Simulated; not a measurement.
# B2O3 (P3_121): band gap by G0W0 on LDA, part 2 of 2

Wanted: the gap of B2O3 (P3_121) with a many-body correction, and the time that it takes.

LDA, then G0W0 on it, plane waves, PAW. Known limits of the many-body steps: finite bands, screening cutoff and k mesh; no spin-orbit coupling in G0W0.

So far. Step 2 (Bands along the symmetry lines): Over mesh and path the gap is 6.322 eV, from k = (0.233, 0.233, 0.500) to k = (0.000, 0.000, 0.450). The least direct gap found is 6.554 eV, at k = (0.000, 0.000, 0.450). On the 6×6×4 mesh alone the same run gives 6.330 eV, so that mesh misses an edge of LDA: 6.330 − 6.322 = +0.008 eV.

In doubt: masses and optical values from hybrid runs of this build are listed as unsure (in some of the runs), which bears on the screening that GW takes from such a start.

## Step 3: G0W0 on the 6×6×2 mesh

G0W0 replaces the xc potential by a self-energy built once from the orbitals of the start. Levels are corrected in the window of bands that the input names, at points of the mesh.

This step: G0W0 on LDA, plane waves, PAW; PAW set soft_1.

Input file input.yaml:

```yaml
crystal:
  lattice:
    - [4.3358, 0.0, 0.0]
    - [-2.1679, 3.7549129457, 0.0]
    - [0.0, 0.0, 8.3397]
  atoms:
    - { symbol: B, position: [0.3954, 0.2299, 0.2244] }
    - { symbol: B, position: [0.7701, 0.1655, 0.5577333333] }
    - { symbol: B, position: [0.8345, 0.6046, 0.8910666667] }
    - { symbol: B, position: [0.2299, 0.3954, 0.7756] }
    - { symbol: B, position: [0.1655, 0.7701, 0.4422666667] }
    - { symbol: B, position: [0.6046, 0.8345, 0.1089333333] }
    - { symbol: O, position: [0.6009, 0.1477, 0.1282] }
    - { symbol: O, position: [0.8523, 0.4532, 0.4615333333] }
    - { symbol: O, position: [0.5468, 0.3991, 0.7948666667] }
    - { symbol: O, position: [0.1477, 0.6009, 0.8718] }
    - { symbol: O, position: [0.4532, 0.8523, 0.5384666667] }
    - { symbol: O, position: [0.3991, 0.5468, 0.2051333333] }
    - { symbol: O, position: [0.1607, 0.0, 0.3333333333] }
    - { symbol: O, position: [0.0, 0.1607, 0.6666666667] }
    - { symbol: O, position: [0.8393, 0.8393, 0.0] }
kpoints:
  mp_grid: { grid: [6, 6, 2] }
hamiltonian:
  xc: lda
  pseudopotentials: { kind: paw, paw: { folder: soft_1 }, xc_functional: pbe }
scf:
  occupations: { method: fixed }
gw:
  n_empty_bands: 744
  ecut_chi: 180.0
  qp_bands: [v4, c4]
  qp_kpoints: band_edges
  screening: { model: contour_deformation }
```

Command:

```sh
> dft run input.yaml --threads 3 --pin off --max-ram 92160MiB --backend cuda --events-out ev --progress --plain --runs-dir out --devices 1 --max-vram 13GiB
```

Numbers of over 12 decimals in the logs are rounded to 6 here.

Log:

```text
GPUs: using 1 of 1 available (devices: 1).
[...]
GPU FFT provider: cuFFT
GPU libraries: cuBLAS 13.8.2, cuFFT 12.4.0, cuSOLVER 12.3.4
Crystal: 15 atoms, lattice volume = 135.775 Å³
Basis set: ecut = 420 eV, 2685 PW (Γ)
Bands: 51, of which v1, the nominal top of the filled ones, is band 36 counted from 1 (35 counted from 0)
Symmetry: 6 space group operations
[...]
k-points: 14 of 72 (time reversal used)
[...]
GPU buffer pool allocated for 54000 grid points (all kernels)
[...]
SCF iter   1: F=—  HF=-5915.665306 eV  |F-HF|=—  |Δ(HF+E_count)|=         —  Δρ=1.29e-1  dr2=1.81e1  ethr=3.10e-3  ⟨swp⟩=4.9  Hψ=2492  notcnv=0  defer=177
[...]
SCF iter   9: F=-5909.901060 eV  HF=-5909.901060 eV  |F-HF|=1.95e-10  |Δ(HF+E_count)|=   4.06e-8  Δρ=1.14e-6  dr2=1.51e-9  ethr=1.39e-10  ⟨swp⟩=14.6  Hψ=3551  notcnv=0
SCF 1 converged in 9 iterations: F = -5909.901060 eV  dr2 = 1.51e-9
[...]
NSCF: frozen V_eff on 14 k-points
the band table was solved once the SCF had ended and its energy, with any forces and stress, was formed, with the checks that follow a solve (3005 applications of the Hamiltonian). They found nothing against the state; the energy, forces and stress were not computed again (output.eigenvalues in the input reference)
[...]
G₀W₀ screening: q 1/14
[... further progress lines ...]
SCF converged after 9 iterations
Free energy (F): -5909.901060 eV
[...]
Internal energy: -5909.901060 eV  (E = F + TS)
E sigma→0 (E₀):  -5909.901060 eV
Fermi energy:    2.345244 eV
[...]
--- Band table (eV; the first three rows and the last of 14) ---
  k-point 0: bands = [... 32 lower, 1.9017, 1.9017, 1.9920, 2.0630, 8.7965, 9.0088, 9.0088, 9.6839, ... 11 higher]
  k-point 1: bands = [... 32 lower, 1.8039, 1.8039, 2.1178, 2.1178, 8.6749, 8.6749, 9.4694, 10.6361, ... 11 higher]
  k-point 2: bands = [... 32 lower, 1.7817, 1.8724, 2.0739, 2.1600, 8.8696, 9.2018, 9.3463, 10.1598, ... 11 higher]
  k-point 13: bands = [... 32 lower, 1.9578, 1.9870, 2.2742, 2.2742, 9.3718, 10.3267, 10.3267, 11.4324, ... 11 higher]
--- G₀W₀: contour deformation, 6 samples at zero and on the imaginary axis and 2 off it, 72 q-points, 744 empty bands' worth ---
  eigenvalues of the whole cell's RPA ε∞ on this k-mesh (on a slab, of 1 + 4πα/V) = 2.7595, 2.8197, 2.8197; static W/v taken at q = 0 is 0.358232
  bands read: the sum over 780 bands ends inside a degenerate multiplet in 1 slot, whose members it reads at an even weight; the widest, k=0: bands 780 to 781 (counted from 1) at 1/2 each
  gw.qp_kpoints: band_edges: 14 of 14 stored k-points solved, in 1 pass; an edge of the gap read off the rows below is read off those points alone
    ik  band        ε_KS         Σx   Σc(E_QP)       V_xc       Z   E_QP_lin       E_QP  E_QP is
     0    33      1.9017   -26.8233     4.4003   -20.8595  0.7892     0.3125     0.3384  root
     0    34      1.9017   -26.8233     4.4003   -20.8595  0.7892     0.3125     0.3384  root
     0    35      1.9920   -26.4450     4.2451   -20.7359  0.7875     0.5047     0.5281  root
     0    36      2.0630   -25.8850     4.0066   -20.4699  0.7882     0.6341     0.6545  root
     0    37      8.7965    -8.7632    -4.2793   -14.6938  0.8288    10.4679    10.4478  root
     0    38      9.0088    -7.6068    -4.5002   -13.7686  0.8322    10.6914    10.6704  root
     0    39      9.0088    -7.6068    -4.5002   -13.7686  0.8322    10.6914    10.6704  root
     0    40      9.6839    -7.6514    -4.0113   -12.9217  0.8517    10.9529    10.9429  root
     1    33      1.8039   -25.7875     4.1130   -20.2223  0.7865     0.3287     0.3517  root
     1    34      1.8039   -25.7875     4.1130   -20.2223  0.7865     0.3287     0.3517  root
     1    35      2.1178   -26.5497     4.3018   -20.7388  0.7888     0.5847     0.6087  root
     1    36      2.1178   -26.5497     4.3018   -20.7388  0.7888     0.5847     0.6087  root
     1    37      8.6749    -7.8606    -4.3896   -13.8852  0.8329    10.3294    10.3098  root
     1    38      8.6749    -7.8606    -4.3896   -13.8852  0.8329    10.3294    10.3098  root
     1    39      9.4694    -8.1108    -4.5565   -14.3825  0.8270    11.2086    11.1846  root
     1    40     10.6361    -8.3535    -4.0961   -13.8247  0.8440    12.0242    12.0111  root
     2    33      1.7817   -26.5509     4.4267   -20.5558  0.7877     0.1862     0.2134  root
     2    34      1.8724   -26.7630     4.4431   -20.7458  0.7883     0.2715     0.2984  root
     2    35      2.0739   -26.4301     4.2135   -20.7635  0.7877     0.5983     0.6209  root
     2    36      2.1600   -26.1361     4.0782   -20.6356  0.7883     0.7169     0.7377  root
     2    37      8.8696    -8.2676    -4.3885   -14.3159  0.8297    10.5503    10.5295  root
     2    38      9.2018    -7.8333    -4.5279   -14.0481  0.8299    10.9111    10.8887  root
     2    39      9.3463    -8.0558    -4.5201   -14.2739  0.8285    11.0674    11.0443  root
     2    40     10.1598    -7.8634    -4.0390   -13.2116  0.8489    11.4803    11.4691  root
     3    33      1.9463   -26.2350     4.1887   -20.5757  0.7879     0.4527     0.4758  root
     3    34      1.9609   -26.3039     4.2010   -20.6337  0.7878     0.4688     0.4918  root
     3    35      2.1381   -26.6020     4.3040   -20.7951  0.7886     0.6115     0.6353  root
     3    36      2.2048   -26.6806     4.2962   -20.8960  0.7884     0.6933     0.7165  root
     3    37      8.7637    -7.6791    -4.4531   -13.7796  0.8327    10.4312    10.4109  root
     3    38      8.9223    -7.9143    -4.4556   -14.0362  0.8310    10.6098    10.5886  root
     3    39      9.7378    -8.3583    -4.5863   -14.6850  0.8245    11.5039    11.4782  root
     3    40     10.9319    -8.0940    -4.1473   -13.6357  0.8441    12.3401    12.3263  root
     4    33      1.9906   -26.6923     4.3200   -20.8642  0.7893     0.4584     0.4826  root
     4    34      2.0454   -26.9284     4.3954   -20.9973  0.7893     0.4849     0.5098  root
     4    35      2.2083   -26.6016     4.2156   -20.9355  0.7881     0.7359     0.7579  root
     4    36      2.2831   -26.4963     4.1459   -20.9223  0.7884     0.8342     0.8551  root
     4    37      9.0101    -7.3719    -4.6036   -13.6499  0.8310    10.7065    10.6845  root
     4    38      9.7422    -8.3028    -4.5879   -14.6329  0.8246    11.5103    11.4845  root
     4    39     10.0682    -8.3979    -4.6636   -14.8317  0.8223    11.8661    11.8383  root
     4    40     11.2289    -8.6199    -4.2901   -14.4373  0.8348    12.7747    12.7561  root
[...]
12    37      9.6716    -7.7483    -4.6734   -14.1528  0.8261    11.4283    11.4027  root
    12    38      9.6716    -7.7483    -4.6734   -14.1528  0.8261    11.4283    11.4027  root
    12    39     10.8780    -8.4758    -4.9786   -15.3055  0.8133    12.7644    12.7291  root
    12    40     10.9534    -8.6981    -4.7469   -15.2497  0.8170    12.7902    12.7580  root
    13    33      1.9578   -26.4969     4.3497   -20.6279  0.7885     0.4137     0.4386  root
    13    34      1.9870   -26.4170     4.2708   -20.6504  0.7886     0.4672     0.4914  root
    13    35      2.2742   -26.9826     4.3269   -21.1689  0.7892     0.7645     0.7875  root
    13    36      2.2742   -26.9826     4.3269   -21.1689  0.7892     0.7645     0.7875  root
    13    37      9.3718    -7.7294    -4.5472   -13.9666  0.8290    11.0848    11.0618  root
    13    38     10.3267    -8.0874    -4.8584   -14.7499  0.8193    12.1615    12.1308  root
    13    39     10.3267    -8.0874    -4.8584   -14.7499  0.8193    12.1615    12.1308  root
    13    40     11.4324    -9.0196    -4.8798   -15.7545  0.8113    13.3245    13.2875  root
```

Elapsed: 87 s, on 1 × NVIDIA H100 80GB HBM3 (shared by 6 runs) with 3 threads of AMD EPYC 7R13 (Zen 3), shared host; peak memory 3 GiB; 2.4 min of CPU time.

Numbers from this step:

- bands summed: 780
- RPA ε∞ on this mesh (eigenvalues): 2.760, 2.820, 2.820
- plane waves in the screening matrix: 739
- q-points in the mesh: 72
- G0W0 gap over the corrected points: 9.432 eV
- k of the valence top: 0.1667, 0.3333, -0.5
- k of the conduction bottom: 0, 0, -0.5
- starting gap on the mesh: 6.330 eV
- Z at the valence top: 0.7892
- Z at the conduction bottom: 0.8329
- least direct G0W0 gap over the corrected points: 9.694 eV

Over all 14 irreducible mesh points the G0W0 gap is 9.432 eV, from k = (0.167, 0.333, -0.500) to k = (0.000, 0.000, -0.500). The LDA gap of this run on the mesh is 6.330 eV. The two states that bound the G0W0 gap lie that far apart at the start, so the correction of the gap is 9.432 − 6.330 = +3.102 eV. The start of this run differs from the step before in mesh (6×6×4 and 6×6×2).

Labels follow the order of the start: v1 is the top filled band, c1 the lowest empty one; levels that stay degenerate share a row, the window can cut a multiplet, doubted levels are not marked in this list, bands outside the window were not corrected, and the list may be a part of the corrected levels. Levels before and after the correction, in eV, zero at the valence-band top of each column:

|  | conduction bottom | valence top |
| --- | --- | --- |
| Kohn-Sham | 6.33 | 0.00 |
| G0W0 | 9.43 | 0.00 |

|  | level | occupation | energy (eV) |
| --- | --- | --- | --- |
| Kohn-Sham | (0 0 -0.5) v3 | 2 | -0.541 |
| Kohn-Sham | (0 0 -0.5) v2-v1 | 2 | -0.227 |
| Kohn-Sham | (0 0 -0.5) c1-c2 | 0 | 6.330 |
| Kohn-Sham | (0 0 -0.5) c3 | 0 | 7.124 |
| Kohn-Sham | (0.167 0.333 -0.5) v3 | 2 | -0.232 |
| Kohn-Sham | (0.167 0.333 -0.5) v2 | 2 | -0.093 |
| Kohn-Sham | (0.167 0.333 -0.5) v1 | 2 | 0.000 |
| Kohn-Sham | (0.167 0.333 -0.5) c1 | 0 | 6.822 |
| Kohn-Sham | (0.167 0.333 -0.5) c2 | 0 | 7.584 |
| Kohn-Sham | (0.167 0.333 -0.5) c3 | 0 | 8.524 |
| G0W0 | (0 0 -0.5) v3 | 2 | -0.526 |
| G0W0 | (0 0 -0.5) v2-v1 | 2 | -0.269 |
| G0W0 | (0 0 -0.5) c1-c2 | 0 | 9.432 |
| G0W0 | (0 0 -0.5) c3 | 0 | 10.306 |
| G0W0 | (0.167 0.333 -0.5) v3 | 2 | -0.241 |
| G0W0 | (0.167 0.333 -0.5) v2 | 2 | -0.095 |
| G0W0 | (0.167 0.333 -0.5) v1 | 2 | 0.000 |
| G0W0 | (0.167 0.333 -0.5) c1 | 0 | 9.973 |
| G0W0 | (0.167 0.333 -0.5) c2 | 0 | 10.811 |
| G0W0 | (0.167 0.333 -0.5) c3 | 0 | 11.836 |

The parts of the quasiparticle energy for the two states that bound the G0W0 gap, in eV on the run's own scale (QP = start + Σx + Σc − Vxc, with Σc at the quasiparticle energy):

| edge | k | band | start | Σx | Σc | Vxc | Z | QP |
| --- | --- | --- | --- | --- | --- | --- | --- | --- |
| valence top | (0.167, 0.333, -0.500) | 36 | 2.345 | −27.010 | 4.295 | −21.247 | 0.789 | 0.878 |
| conduction bottom | (0.000, 0.000, -0.500) | 37 | 8.675 | −7.861 | −4.390 | −13.885 | 0.833 | 10.310 |

## Step 4: Side by side

Each gap is the least one over the points named; times are wall times on shared hosts, not benchmarks. A G0W0 time includes the run's own self-consistent start. Rows marked * are further runs, not shown as steps, whose inputs differ from the G0W0 step on the same start in the columns given; solver thresholds can differ too.

| level | mesh | files, cutoff | bands summed, screening | points | gap (eV) | valence top | conduction bottom | least direct gap (eV) | time |
| --- | --- | --- | --- | --- | --- | --- | --- | --- | --- |
| LDA | 6×6×4 | soft_1 PAW, 420 eV | - | mesh and path | 6.322 | (0.233, 0.233, 0.500) | (0.000, 0.000, 0.450) | 6.554 | 12 s |
| G0W0@LDA* | 6×6×2 | soft_1 PAW, 420 eV | 158, 54 eV | all 14 irreducible mesh points | 9.518 | (0.167, 0.333, -0.500) | (0.000, 0.000, -0.500) | 9.802 | 13 s |
| G0W0@LDA* | 6×6×2 | soft_1 PAW, 420 eV | 382, 108 eV | all 14 irreducible mesh points | 9.328 | (0.167, 0.333, -0.500) | (0.000, 0.000, -0.500) | 9.599 | 25 s |
| G0W0@LDA | 6×6×2 | soft_1 PAW, 420 eV | 780, 180 eV | all 14 irreducible mesh points | 9.432 | (0.167, 0.333, -0.500) | (0.000, 0.000, -0.500) | 9.694 | 87 s |
| G0W0@LDA* | 6×6×2 | soft_1 PAW, 420 eV | 382, 108 eV, plasmon pole | all 14 irreducible mesh points | 9.357 | (0.167, 0.333, -0.500) | (0.000, 0.000, -0.500) | 9.636 | 57 s |

## Step 5: Results

```json
{"LDA gap over mesh and path": "6.322 eV, from k = (0.233, 0.233, 0.500) to k = (0.000, 0.000, 0.450)", "G0W0@LDA gap over all 14 irreducible mesh points": "9.432 eV, from k = (0.167, 0.333, -0.500) to k = (0.000, 0.000, -0.500)", "GW settings": "6×6×2 mesh, 744 empty bands, screening to 180 eV, PAW set soft_1 files", "known limits": "finite bands, screening cutoff and k mesh; no spin-orbit coupling in G0W0"}
```

Over all 14 irreducible mesh points the G0W0 gap is 9.432 eV, from k = (0.167, 0.333, -0.500) to k = (0.000, 0.000, -0.500). The LDA gap of this run on the mesh is 6.330 eV. The two states that bound the G0W0 gap lie that far apart at the start, so the correction of the gap is 9.432 − 6.330 = +3.102 eV. The valence state moves by 0.878 − 2.345 = −1.467 eV and the conduction state by 10.310 − 8.675 = +1.635 eV, on the run's own scale; with 158 bands the edge states move by −1.003 and +2.185 eV, so the split between the edges depends on the bands and cutoff. Over mesh and path, LDA puts the valence top at k = (0.233, 0.233, 0.500) and conduction bottom at k = (0.000, 0.000, 0.450), where no G0W0 correction was computed. The G0W0 gap over the whole zone is therefore not known from this run; at its settings it can only be equal to or under the 9.432 eV found, and no correction is carried over from another point. For the start itself the gap is 6.322 eV over mesh and path and 6.330 eV on the mesh of the G0W0 run, in runs that differ in mesh (6×6×4 and 6×6×2). From 158 bands and 54 eV to 780 bands and 180 eV the gap moves by 9.432 − 9.518 = −0.086 eV (rung by rung 9.518, 9.328, 9.432 eV); bands and screening cutoff rise together, so their parts are not told apart. The gap turns back along the series (9.518, 9.328, 9.432 eV), so no line is drawn and the limit is not known. With the plasmon pole model in place of the contour deformation model and all else as in the G0W0@LDA row with 382 bands, the gap differs by 9.357 − 9.328 = +0.029 eV. G0W0 on other starts in this series, not shown as steps and not all at these settings: 10.251 eV on HSE06 (6×6×2, soft_1 PAW, 382 bands, 108 eV) and 10.477 eV on PBE0 (6×6×2, soft_1 PAW, 382 bands, 108 eV). The G0W0 runs are scalar-relativistic. No pair of G0W0 runs that differ in the mesh alone is shown (6×6×2 is a supercell whose nearest images lie 17 Å apart), so the error from the mesh is not known here. G0W0@LDA runs of this series with other atomic data on the same mesh, not shown as steps, give 9.324 eV (hard PAW, 930 eV, 382 bands, screening to 108 eV; the table's row with the same empty bands and screening cutoff has 9.328 eV); where bands and cutoffs differ too, the part of the files is not isolated.

[Paths, hosts, dates, memory and timing lines, banners, echoed tables and standing remarks are left out of the program output.]

[Logs are printed without paths, hosts, clocks, repeated set-up lines and the standing remarks that a program may print on its own settings, such as how far it seeks lower states.]

[Runs of the session that timed out or met a known fault of the program may be left out.]

[Cells called generated may have been cut or substituted from an entry of the Crystallography Open Database or the Materials Project.]

[Hosts, paths, dates, database ids (printed as entryN), source tags and the programs' standing remarks are cut or masked in the printed files.]

[Where an RPA ε∞ is given, it is that of the G0W0 mesh and is not shown converged in it. Names of k-points follow the symmetry that the program found, which can be lower than the space group named. Band edges on a path are those of the sampled points; other points can move an edge, and change direct to indirect where valleys lie close.]

[Hybrid gaps are those of their k-mesh and are not shown converged in it.]
